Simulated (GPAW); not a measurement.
# FeS2 (Marcasite): changed settings of a GW run in GPAW

A base run on FeS2 (Marcasite), then changed inputs.

Method: LDA and many-body steps on it, plane waves, in GPAW 26.7.0.

The database entry behind the starting cell differs from later determinations by our own check (an axis about 0.6 % short against later determinations), so it need not match the best structure at ambient conditions.

### 1. Starting point

Symmetry: Pnnm, No. 58, orthorhombic system. The conventional cell has a = 4.440 Å, b = 5.390 Å, c = 3.370 Å, α = 90.00°, β = 90.00°, γ = 90.00°. Fe has 6 S at 2.21 to 2.24 Å nearest. Nearest to S lie 3 Fe at 2.21 to 2.24 Å and 1 S at 2.25 Å. Farther neighbours and most contacts between anions are not listed.

Coordinates:

```
Fe S
1.0
     4.44000    0.00000    0.00000
     0.00000    5.39000    0.00000
     0.00000    0.00000    3.37000
Fe S
2 4
Direct
  0.00000 0.00000 0.00000
  0.50000 0.50000 0.50000
  0.20300 0.37500 0.00000
  0.29700 0.87500 0.50000
  0.79700 0.62500 0.00000
  0.70300 0.12500 0.50000
```

The cell and positions come from the Crystallography Open Database and are kept as given unless a step says otherwise.

### 2. Base

This step: GPAW 26.7.0; G0W0 on LDA, plane waves, PAW.

Now the one-shot GW correction: screening in the RPA, then the self-energy of the levels asked for.

run.py reads:

```python
import json
import numpy as np
from gpaw.mpi import world
from gpaw.response.g0w0 import G0W0

gw = G0W0('full.gpw',
    filename='gw',
    kpts=[0, 4, 5],
    bands=(18, 22),
    ecut=65,
    nbands=95,
    integrate_gamma='WS',
    ppa=True)
gw.calculate()
res = {mode: {k: v for k, v in r.items() if k != 'sigma_eskwn'}
       for mode, r in gw.all_results.items()}

if world.rank == 0:
    with open('result.json', 'w') as f:
        json.dump(res, f, default=lambda x: x.tolist())
```

The run is started by

```bash
$ mpirun -n 4 gpaw python run.py
```

Numbers of over 12 decimals in the logs are rounded to 6 here.

What it wrote:

```text
Using integrator: PointIntegrator
FrequencyGridDescriptor(from 0.000+0.000j to 0.000+27.211j eV, 2 points)
Nonperiodic BCs:  [False False False]
Using integrator: PointIntegrator
FrequencyGridDescriptor(from 0.000+0.000j to 0.000+27.211j eV, 2 points)
Nonperiodic BCs:  [False False False]
  ___  _ _ _
 |   || | | |
 | | || | | |
 |__ ||_____|
 |___|

BZ k-points: Symmetries present (total): 4

  [... matrices ...]
16 k-points: 2 x 2 x 4 Monkhorst-Pack grid + [1/4,1/4,1/8]
12 k-points in the irreducible part of the Brillouin zone
       k-points in crystal coordinates                weights
   0:     0.00000000    0.00000000    0.00000000          1/16
   1:     0.00000000    0.00000000    0.25000000          2/16
   2:     0.00000000    0.00000000    0.50000000          1/16
   3:     0.00000000    0.50000000    0.00000000          1/16
   4:     0.00000000    0.50000000    0.25000000          2/16
   5:     0.00000000    0.50000000    0.50000000          1/16
   6:     0.50000000    0.00000000    0.00000000          1/16
   7:     0.50000000    0.00000000    0.25000000          2/16
   8:     0.50000000    0.00000000    0.50000000          1/16
   9:     0.50000000    0.50000000    0.00000000          1/16
          ...
  11:     0.50000000    0.50000000    0.50000000          1/16

Distributing spins, k-points and bands (1 x 3 x 4) over 4 processes
Number of blocks: 1

Quasi particle states:
k-points (IBZ indices): [0, 4, 5]
Band range: (18, 22)
  [... matrices ...]
Computational parameters:
Plane wave cut-off: 65 eV
Number of bands: 95
Coulomb cutoff: None
Broadening: 0.1 eV

fxc modes: GW
Kernel: RPA
Using Godby-Needs plasmon-pole approximation:
  Fitting energy: i*E0, E0 = 1.000 Hartree
Summing all q:

Calculating screened Coulomb potential
No Coulomb truncation
FrequencyGridDescriptor(from 0.000+0.000j to 0.000+27.211j eV, 2 points)
Removing empty qpoint cache files...

Calculating chi0 body with:
    Ground state adapter containing:
    Number of spins: 1
    Number of kpoints: 16
    Number of irreducible kpoints: 12
    Number of completely occupied states: 20
    Number of partially occupied states: 20
    Occupied states memory: 5.2734375 M / cpu

    Linear response parametrization:
    q_c: [0.0, 0.0, 0.0]
    Number of frequency points: 2
    Planewave cutoff: 65.0
    Number of bands: 95
    Number of planewaves: 95
    Broadening (eta): 1e-06
    comm.size: 4
    kncomm.size: 4
    blockcomm.size: 1

    Memory estimate of potentially large arrays:
        chi0_wGG: 0.275421 M / cpu
Integrating chi0 body.

Symmetries of q_c:
    Direct symmetries (Uq -> q): 4
    Indirect symmetries (TUq -> q): 0
In total 4 allowed symmetries.

  [... matrices ...]
12 groups of equivalent kpoints. 25.0% reduction.

Integral kind: response function
Integrating chi0 head and wings.

Symmetries of q_c:
    Direct symmetries (Uq -> q): 4
    Indirect symmetries (TUq -> q): 0
In total 4 allowed symmetries.

  [... matrices ...]
12 groups of equivalent kpoints. 25.0% reduction.

Integral kind: response function wings

Calculating chi0 body with:
    Ground state adapter containing:
    Number of spins: 1
    Number of kpoints: 16
    Number of irreducible kpoints: 12
    Number of completely occupied states: 20
    Number of partially occupied states: 20
    Occupied states memory: 5.2734375 M / cpu

    Linear response parametrization:
[... the further q-points ...]

Results:
f:      Occupation numbers
eps:     KS-eigenvalues [eV]
vxc:     KS vxc [eV]
exx:     Exact exchange [eV]
sigma:   Self-energies [eV]
dsigma:  Self-energy derivatives
Z:       Renormalization factors
qp:      QP-energies [eV]

k-point 0 (0): (0.000, 0.000, 0.000)                GW
band       f     eps     vxc     exx   sigma  dsigma       Z      qp
                                                                   GW
  18   1.000   8.589 -29.479 -33.475   5.125  -0.423   0.703   9.382
  19   1.000   8.831 -28.649 -30.524   3.138  -0.397   0.716   9.735
  20   0.000  10.541 -16.007 -11.870  -3.081  -0.260   0.794  11.380
  21   0.000  10.759 -30.646 -25.785  -3.087  -0.395   0.717  12.030

k-point 1 (4): (0.000, 0.500, 0.250)                GW
band       f     eps     vxc     exx   sigma  dsigma       Z      qp
                                                                   GW
  18   1.000   9.371 -28.470 -33.068   5.499  -0.400   0.714  10.015
  19   1.000   9.371 -28.470 -33.068   5.502  -0.400   0.714  10.017
[...]
k-point 2 (5): (0.000, 0.500, 0.500)                GW
band       f     eps     vxc     exx   sigma  dsigma       Z      qp
                                                                   GW
[...]
19   1.000   9.027 -30.259 -35.777   6.504  -0.435   0.697   9.714
  20   0.000  10.141 -30.792 -24.912  -3.905  -0.396   0.716  11.556
  21   0.000  10.141 -30.792 -24.912  -3.899  -0.396   0.716  11.560
```

It took 19 s on 4 MPI ranks of Arm Neoverse V2, shared host; peak memory 1.3 GiB; 74 s of CPU time.

Numbers from this step:

* G0W0 gap on the points computed: 1.363 eV
* least direct G0W0 gap on the computed points: 1.644 eV
* Z at the valence top: 0.7142
* Z at the conduction bottom: 0.7935
* starting gap on the mesh: 0.7702 eV
* k of the valence top: 0, 0.5, 0.25
* k of the conduction bottom: 0, 0, 0

The gap on the mesh goes from 0.77 eV to 1.36 eV, a correction of +0.59 eV.

### 3. Fit frequency of the plasmon pole

run.py: that of step 2 with these lines changed.

```diff
@@ -12,3 +12,4 @@
     integrate_gamma='WS',
-    ppa=True)
+    ppa=True,
+    E0=10.0)
 gw.calculate()
```

The run is started by

```bash
$ mpirun -n 4 gpaw python run.py
```

What it wrote:

```text
Using integrator: PointIntegrator
FrequencyGridDescriptor(from 0.000+0.000j to 0.000+10.000j eV, 2 points)
Nonperiodic BCs:  [False False False]
Using integrator: PointIntegrator
FrequencyGridDescriptor(from 0.000+0.000j to 0.000+10.000j eV, 2 points)
Nonperiodic BCs:  [False False False]
  ___  _ _ _
 |   || | | |
 | | || | | |
 |__ ||_____|
 |___|

BZ k-points: Symmetries present (total): 4

  [... matrices ...]
16 k-points: 2 x 2 x 4 Monkhorst-Pack grid + [1/4,1/4,1/8]
12 k-points in the irreducible part of the Brillouin zone
       k-points in crystal coordinates                weights
   0:     0.00000000    0.00000000    0.00000000          1/16
   1:     0.00000000    0.00000000    0.25000000          2/16
   2:     0.00000000    0.00000000    0.50000000          1/16
[...]
9:     0.50000000    0.50000000    0.00000000          1/16
          ...
  11:     0.50000000    0.50000000    0.50000000          1/16

Distributing spins, k-points and bands (1 x 3 x 4) over 4 processes
Number of blocks: 1

Quasi particle states:
k-points (IBZ indices): [0, 4, 5]
Band range: (18, 22)
  [... matrices ...]
Computational parameters:
Plane wave cut-off: 65 eV
Number of bands: 95
Coulomb cutoff: None
Broadening: 0.1 eV

fxc modes: GW
Kernel: RPA
Using Godby-Needs plasmon-pole approximation:
  Fitting energy: i*E0, E0 = 0.367 Hartree
Summing all q:

Calculating screened Coulomb potential
No Coulomb truncation
FrequencyGridDescriptor(from 0.000+0.000j to 0.000+10.000j eV, 2 points)
Removing empty qpoint cache files...

Calculating chi0 body with:
    Ground state adapter containing:
    Number of spins: 1
    Number of kpoints: 16
    Number of irreducible kpoints: 12
    Number of completely occupied states: 20
    Number of partially occupied states: 20
[...]
chi0_wGG: 0.275421 M / cpu
Integrating chi0 body.

Symmetries of q_c:
    Direct symmetries (Uq -> q): 4
    Indirect symmetries (TUq -> q): 0
In total 4 allowed symmetries.

  [... matrices ...]
12 groups of equivalent kpoints. 25.0% reduction.

Integral kind: response function
Integrating chi0 head and wings.

Symmetries of q_c:
    Direct symmetries (Uq -> q): 4
    Indirect symmetries (TUq -> q): 0
In total 4 allowed symmetries.

  [... matrices ...]
12 groups of equivalent kpoints. 25.0% reduction.

Integral kind: response function wings

Calculating chi0 body with:
    Ground state adapter containing:
    Number of spins: 1
    Number of kpoints: 16
    Number of irreducible kpoints: 12
    Number of completely occupied states: 20
    Number of partially occupied states: 20
    Occupied states memory: 5.2734375 M / cpu

    Linear response parametrization:
[... the further q-points ...]

Results:
f:      Occupation numbers
eps:     KS-eigenvalues [eV]
vxc:     KS vxc [eV]
exx:     Exact exchange [eV]
sigma:   Self-energies [eV]
dsigma:  Self-energy derivatives
Z:       Renormalization factors
qp:      QP-energies [eV]

k-point 0 (0): (0.000, 0.000, 0.000)                GW
band       f     eps     vxc     exx   sigma  dsigma       Z      qp
                                                                   GW
  18   1.000   8.589 -29.479 -33.475   5.220  -0.505   0.664   9.402
  19   1.000   8.831 -28.649 -30.524   3.219  -0.468   0.681   9.747
  20   0.000  10.541 -16.007 -11.870  -3.008  -0.302   0.768  11.409
[...]
k-point 1 (4): (0.000, 0.500, 0.250)                GW
band       f     eps     vxc     exx   sigma  dsigma       Z      qp
                                                                   GW
[...]
k-point 2 (5): (0.000, 0.500, 0.500)                GW
band       f     eps     vxc     exx   sigma  dsigma       Z      qp
                                                                   GW
[...]
20   0.000  10.141 -30.792 -24.912  -3.880  -0.463   0.684  11.509
  21   0.000  10.141 -30.792 -24.912  -3.875  -0.463   0.684  11.512
```

The job ended after 19 s (4 MPI ranks; peak memory 1.3 GiB).

Numbers from this step:

| Property | Result |
| --- | --- |
| G0W0 gap on the points computed | 1.379 eV |
| least direct G0W0 gap on the computed points | 1.662 eV |
| Z at the valence top | 0.6794 |
| Z at the conduction bottom | 0.7681 |
| starting gap on the mesh | 0.7702 eV |
| k of the valence top | 0, 0.5, 0.25 |
| k of the conduction bottom | 0, 0, 0 |

Against G0W0 in GPAW (2×2×4 mesh, 95 bands, screening to 65 eV, Godby-Needs plasmon pole), the gap moves by +0.017 eV.

### 4. Low response cutoff

run.py: that of step 3 with these lines changed.

```diff
@@ -9,7 +9,6 @@
     bands=(18, 22),
-    ecut=65,
+    ecut=20,
     nbands=95,
     integrate_gamma='WS',
-    ppa=True,
-    E0=10.0)
+    ppa=True)
 gw.calculate()
```

The run is started by

```bash
$ mpirun -n 4 gpaw python run.py
```

What it wrote:

```text
Using integrator: PointIntegrator
FrequencyGridDescriptor(from 0.000+0.000j to 0.000+27.211j eV, 2 points)
Nonperiodic BCs:  [False False False]
Using integrator: PointIntegrator
FrequencyGridDescriptor(from 0.000+0.000j to 0.000+27.211j eV, 2 points)
Nonperiodic BCs:  [False False False]
  ___  _ _ _
 |   || | | |
 | | || | | |
 |__ ||_____|
 |___|

BZ k-points: Symmetries present (total): 4

  [... matrices ...]
16 k-points: 2 x 2 x 4 Monkhorst-Pack grid + [1/4,1/4,1/8]
12 k-points in the irreducible part of the Brillouin zone
       k-points in crystal coordinates                weights
   0:     0.00000000    0.00000000    0.00000000          1/16
   1:     0.00000000    0.00000000    0.25000000          2/16
   2:     0.00000000    0.00000000    0.50000000          1/16
[...]
9:     0.50000000    0.50000000    0.00000000          1/16
          ...
  11:     0.50000000    0.50000000    0.50000000          1/16

Distributing spins, k-points and bands (1 x 3 x 4) over 4 processes
Number of blocks: 1

Quasi particle states:
k-points (IBZ indices): [0, 4, 5]
Band range: (18, 22)
  [... matrices ...]
Computational parameters:
Plane wave cut-off: 20 eV
Number of bands: 95
Coulomb cutoff: None
Broadening: 0.1 eV

fxc modes: GW
Kernel: RPA
Using Godby-Needs plasmon-pole approximation:
  Fitting energy: i*E0, E0 = 1.000 Hartree
Summing all q:

Calculating screened Coulomb potential
No Coulomb truncation
FrequencyGridDescriptor(from 0.000+0.000j to 0.000+27.211j eV, 2 points)
Removing empty qpoint cache files...

Calculating chi0 body with:
    Ground state adapter containing:
    Number of spins: 1
    Number of kpoints: 16
    Number of irreducible kpoints: 12
    Number of completely occupied states: 20
    Number of partially occupied states: 20
[...]
chi0_wGG: 0.00686646 M / cpu
Integrating chi0 body.

Symmetries of q_c:
    Direct symmetries (Uq -> q): 4
    Indirect symmetries (TUq -> q): 0
In total 4 allowed symmetries.

  [... matrices ...]
12 groups of equivalent kpoints. 25.0% reduction.

Integral kind: response function
Integrating chi0 head and wings.

Symmetries of q_c:
    Direct symmetries (Uq -> q): 4
    Indirect symmetries (TUq -> q): 0
In total 4 allowed symmetries.

  [... matrices ...]
12 groups of equivalent kpoints. 25.0% reduction.

Integral kind: response function wings

Calculating chi0 body with:
    Ground state adapter containing:
    Number of spins: 1
    Number of kpoints: 16
    Number of irreducible kpoints: 12
    Number of completely occupied states: 20
    Number of partially occupied states: 20
    Occupied states memory: 5.2734375 M / cpu

    Linear response parametrization:
[... the further q-points ...]

Results:
f:      Occupation numbers
eps:     KS-eigenvalues [eV]
vxc:     KS vxc [eV]
exx:     Exact exchange [eV]
sigma:   Self-energies [eV]
dsigma:  Self-energy derivatives
Z:       Renormalization factors
qp:      QP-energies [eV]

k-point 0 (0): (0.000, 0.000, 0.000)                GW
band       f     eps     vxc     exx   sigma  dsigma       Z      qp
                                                                   GW
  18   1.000   8.589 -29.479 -33.475   4.795  -0.341   0.746   9.185
  19   1.000   8.831 -28.649 -30.524   3.203  -0.314   0.761   9.842
  20   0.000  10.541 -16.007 -11.870  -2.828  -0.225   0.816  11.610
[...]
k-point 1 (4): (0.000, 0.500, 0.250)                GW
band       f     eps     vxc     exx   sigma  dsigma       Z      qp
                                                                   GW
[...]
k-point 2 (5): (0.000, 0.500, 0.500)                GW
band       f     eps     vxc     exx   sigma  dsigma       Z      qp
                                                                   GW
[...]
20   0.000  10.141 -30.792 -24.912  -3.117  -0.304   0.767  12.259
  21   0.000  10.141 -30.792 -24.912  -3.116  -0.304   0.767  12.260
```

It took 17 s on 4 MPI ranks; peak memory 1.3 GiB.

Numbers from this step:

```
G0W0 gap on the points computed              : 1.768 eV
least direct G0W0 gap on the computed points : 1.768 eV
Z at the valence top                         : 0.7611
Z at the conduction bottom                   : 0.8160
starting gap on the mesh                     : 0.7702 eV
k of the valence top                         : 0, 0, 0
k of the conduction bottom                   : 0, 0, 0
```

### 5. Treatment of q = 0

run.py: that of step 4 with these lines changed.

```diff
@@ -9,5 +9,5 @@
     bands=(18, 22),
-    ecut=20,
+    ecut=65,
     nbands=95,
-    integrate_gamma='WS',
+    integrate_gamma='sphere',
     ppa=True)
```

The run is started by

```bash
$ mpirun -n 4 gpaw python run.py
```

What it wrote:

```text
Using integrator: PointIntegrator
FrequencyGridDescriptor(from 0.000+0.000j to 0.000+27.211j eV, 2 points)
Nonperiodic BCs:  [False False False]
Using integrator: PointIntegrator
FrequencyGridDescriptor(from 0.000+0.000j to 0.000+27.211j eV, 2 points)
Nonperiodic BCs:  [False False False]
  ___  _ _ _
 |   || | | |
 | | || | | |
 |__ ||_____|
 |___|

BZ k-points: Symmetries present (total): 4

  [... matrices ...]
16 k-points: 2 x 2 x 4 Monkhorst-Pack grid + [1/4,1/4,1/8]
12 k-points in the irreducible part of the Brillouin zone
[...]
20   0.000  10.541 -16.007 -11.870  -3.103  -0.256   0.796  11.365
[...]
k-point 1 (4): (0.000, 0.500, 0.250)                GW
band       f     eps     vxc     exx   sigma  dsigma       Z      qp
                                                                   GW
[...]
k-point 2 (5): (0.000, 0.500, 0.500)                GW
band       f     eps     vxc     exx   sigma  dsigma       Z      qp
                                                                   GW
[...]
20   0.000  10.141 -30.792 -24.912  -3.911  -0.391   0.719  11.556
  21   0.000  10.141 -30.792 -24.912  -3.906  -0.391   0.719  11.560
```

The job ended after 18 s (4 MPI ranks; peak memory 1.2 GiB; 71 s of CPU time).

This step gave:

```yaml
g0w0_gap_on_the_points_computed: 1.374 eV
least_direct_g0w0_gap_on_the_computed_points: 1.602 eV
starting_gap_on_the_mesh: 0.7702 eV
k_of_the_valence_top: 0, 0.5, 0.25
k_of_the_conduction_bottom: 0, 0, 0
```

Against G0W0 in GPAW (2×2×4 mesh, 95 bands, screening to 65 eV, Godby-Needs plasmon pole), the gap moves by +0.011 eV.

(Part 1 of 2 ends here.)

[Paths, hosts, dates, memory and timing lines, banners, echoed tables and standing remarks are left out of the program output.]

[Logs are printed without paths, hosts, clocks, repeated set-up lines and the standing remarks that a program may print on its own settings, such as how far it seeks lower states.]

[Runs of the session that timed out or met a known fault of the program may be left out.]

[Hosts, paths, dates, database ids (printed as entryN), source tags and the programs' standing remarks are cut or masked in the printed files.]
